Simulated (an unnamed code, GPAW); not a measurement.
# Cost against accuracy in the optics of CrTe2 (model structure), part 2 of 2

Settings are changed, step by step, from a base run on CrTe2 (model structure). The structure is a model built here, which may or may not match a known phase. The cell is first relaxed with the unnamed code.

GPAW 26.7.0; DFT, LDA, plane-wave PAW (GPAW data sets), scalar-relativistic, RPA, optical limit.

So far. Step 3 (Ground state): There are states at the Fermi level within the smearing, so the occupations stay smeared and the carriers get a Drude term.

## Step 8: Carrier damping, 0.01 eV

The Drude term's damping is changed.

Input file df.py:

```python
from gpaw.response.df import DielectricFunction

df = DielectricFunction('full.gpw', frequencies={'type': 'nonlinear', 'domega0': 0.03, 'omega2': 8},
                        ecut=80,
                        eta=0.2,
                        nbands=45,
                        truncation='2D',
                        rate=0.01,
                        txt='df.txt')
for direction in ['x']:
    df.get_polarizability(xc='RPA', direction=direction, filename=f'df_{direction}.csv')
```

Started as:

```sh
$ OMP_NUM_THREADS=1 python df.py
```

Numbers of over 12 decimals in the logs are rounded to 6 here.

The log of the run:

```text
Using integrator: PointIntegrator
NonLinearFrequencyDescriptor(from 0.000 to 31.481 eV, 400 points)
Nonperiodic BCs:  [False False  True]
Using integrator: PointIntegrator
NonLinearFrequencyDescriptor(from 0.000 to 31.481 eV, 400 points)
Nonperiodic BCs:  [False False  True]
Using integrator: PointIntegrator

Calculating chi0 body with:
    Ground state adapter containing:
    Number of spins: 2
    Number of kpoints: 900
    Number of irreducible kpoints: 91
    Number of completely occupied states: 6
    Number of partially occupied states: 11

[...]
Integral kind: spectral function wings

Calculating drude chi0 with:
    Number of frequency points:400
    Plasma frequency decay rate: 0.01 eV

    Ground state adapter containing:
    Number of spins: 2
    Number of kpoints: 900
    Number of irreducible kpoints: 91
    Number of completely occupied states: 6
    Number of partially occupied states: 11

Symmetries of q_c:
    Direct symmetries (Uq -> q): 6
    Indirect symmetries (TUq -> q): 6
In total 12 allowed symmetries.

91 groups of equivalent kpoints. 89.888889% reduction.

Integral kind: intraband
Plasma frequency:
[[1.95-0.j 0.  -0.j 0.  +0.j]
 [0.  -0.j 1.95-0.j 0.  +0.j]
 [0.  +0.j 0.  +0.j 0.04-0.j]]
```

Read-outs, printed or worked out from the files:

| Quantity | Value |
| --- | --- |
| strongest absorbance peak | 15.04 eV |
| peak absorbance | 14.01 % |

The absorbance of the free sheet has structure finer than the step of the table below, so its rows give means over 0.5 eV, whole bins alone (the curve runs from 0.305 to 15.5 eV). Peaks (eV: height): base run 2.43: 11.7, 8.39: 11.9, 15.05: 14.0; carrier damping, 0.01 eV 2.43: 11.6, 8.39: 11.9, 15.05: 14.0.

The runs together. Absorbance of the free sheet against photon energy; means over each step:

```
photon energy (eV)  base run (%)  carrier damping, 0.01 eV (%)
               1.0          6.70                          6.43
               1.5          6.66                          6.54
               2.0          8.05                          7.99
               2.5          11.4                          11.3
               3.0          10.2                          10.2
               3.5          10.1                          10.1
               4.0          9.89                          9.87
               4.5          9.49                          9.48
               5.0          8.66                          8.65
               5.5          6.79                          6.78
               6.0          6.83                          6.83
               6.5          8.39                          8.38
               7.0          9.73                          9.72
               7.5          10.3                          10.3
               8.0          11.1                          11.1
               8.5          11.7                          11.7
               9.0          11.0                          11.0
               9.5          10.5                          10.5
              10.0          9.69                          9.69
              10.5          8.39                          8.39
              11.0          7.61                          7.61
              11.5          7.14                          7.13
              12.0          7.16                          7.16
              12.5          7.65                          7.64
              13.0          8.05                          8.05
              13.5          8.91                          8.91
              14.0          10.6                          10.6
              14.5          12.3                          12.3
              15.0          13.8                          13.8
```

## Step 9: Local-field cutoff, 100 eV

Local fields come from the short-wavelength part of the response; the cutoff sets how many plane waves describe it.

Input file df.py:

```python
from gpaw.response.df import DielectricFunction

df = DielectricFunction('full.gpw', frequencies={'type': 'nonlinear', 'domega0': 0.03, 'omega2': 8},
                        ecut=100,
                        eta=0.2,
                        nbands=45,
                        truncation='2D',
                        rate=0.05,
                        txt='df.txt')
for direction in ['z']:
    df.get_polarizability(xc='RPA', direction=direction, filename=f'df_{direction}.csv')
```

Started as:

```sh
$ OMP_NUM_THREADS=1 python df.py
```

The log of the run:

```text
Using integrator: PointIntegrator
NonLinearFrequencyDescriptor(from 0.000 to 31.481 eV, 400 points)
Nonperiodic BCs:  [False False  True]
Using integrator: PointIntegrator
NonLinearFrequencyDescriptor(from 0.000 to 31.481 eV, 400 points)
Nonperiodic BCs:  [False False  True]
Using integrator: PointIntegrator

Calculating chi0 body with:
    Ground state adapter containing:
    Number of spins: 2
    Number of kpoints: 900
    Number of irreducible kpoints: 91
    Number of completely occupied states: 6
    Number of partially occupied states: 11

[...]
Integral kind: spectral function wings

Calculating drude chi0 with:
    Number of frequency points:400
    Plasma frequency decay rate: 0.05 eV

    Ground state adapter containing:
    Number of spins: 2
    Number of kpoints: 900
    Number of irreducible kpoints: 91
    Number of completely occupied states: 6
    Number of partially occupied states: 11

Symmetries of q_c:
    Direct symmetries (Uq -> q): 6
    Indirect symmetries (TUq -> q): 6
In total 12 allowed symmetries.

91 groups of equivalent kpoints. 89.888889% reduction.

Integral kind: intraband
Plasma frequency:
[[1.95-0.j 0.  -0.j 0.  +0.j]
 [0.  -0.j 1.95-0.j 0.  +0.j]
 [0.  +0.j 0.  +0.j 0.04-0.j]]
```

The Im polarisability per area has structure finer than the step of the table below, so its rows give means over 0.5 eV, whole bins alone (the curve runs from 0.305 to 15.5 eV). Peaks (eV: height): base run 10.88: 1.23, 14.40: 1.90.

The runs together. Im polarisability per area against photon energy; means over each step:

```csv
photon energy (eV),base run (Å),"local-field cutoff, 100 eV (Å)"
1.0,0.0135,0.0131
1.5,0.0234,0.0221
2.0,0.0294,0.0275
2.5,0.0369,0.0342
3.0,0.0358,0.0329
3.5,0.0335,0.0304
4.0,0.0395,0.0361
4.5,0.0463,0.0419
5.0,0.0605,0.0558
5.5,0.111,0.106
6.0,0.163,0.156
6.5,0.164,0.158
7.0,0.198,0.190
7.5,0.224,0.212
8.0,0.254,0.240
8.5,0.323,0.302
9.0,0.417,0.380
9.5,0.529,0.465
10.0,0.756,0.638
10.5,1.13,0.987
11.0,1.19,1.09
11.5,0.997,0.939
12.0,0.978,0.903
12.5,1.01,0.922
13.0,1.18,1.05
13.5,1.37,1.23
14.0,1.63,1.46
14.5,1.88,1.86
15.0,1.80,1.97
```

## Step 10: What came out

```json
{
 "strongest absorbance peak": "15.0 eV",
 "peak absorbance": "14.0 %"
}
```

What this shows: In the base run the highest peak of the absorbance, the carriers’ rise at the lowest energies apart, is 14.0 % of normally incident light, at 15.04 eV (E ∥ x, up to 16 eV). The carriers' damping of 0.05 eV is typed, not computed; it shapes the response at the lowest energies. Spin-orbit coupling is left out although heavy atoms are present. The magnetic state comes from one start and need not be the lowest. The sum runs over mesh points, so small or evenly spaced maxima can still be ripples of the mesh. The curves end at 16 eV, about where the summed bands run out. GPAW gives the polarisability directly, with the Coulomb interaction cut off across the sheet. In this version of GPAW the matrix elements of the optical limit are incomplete, which can lower ε − 1 by up to a tenth where first-row anions or d states rule, and shift it by more in d metals. GPAW's carrier term has the form −ωp²/(ω + i·rate)², which damps like twice the rate and fails at low energy, so the curves leave the lowest energies out.

[Machine, clock and banner lines and Python warnings are left out of the logs.]

[Logs are printed without paths, hosts, clocks, repeated set-up lines and the standing remarks that a program may print on its own settings, such as how far it seeks lower states.]

[Hosts, paths, dates, database ids (printed as entryN), source tags and the programs' standing remarks are cut or masked in the printed files.]
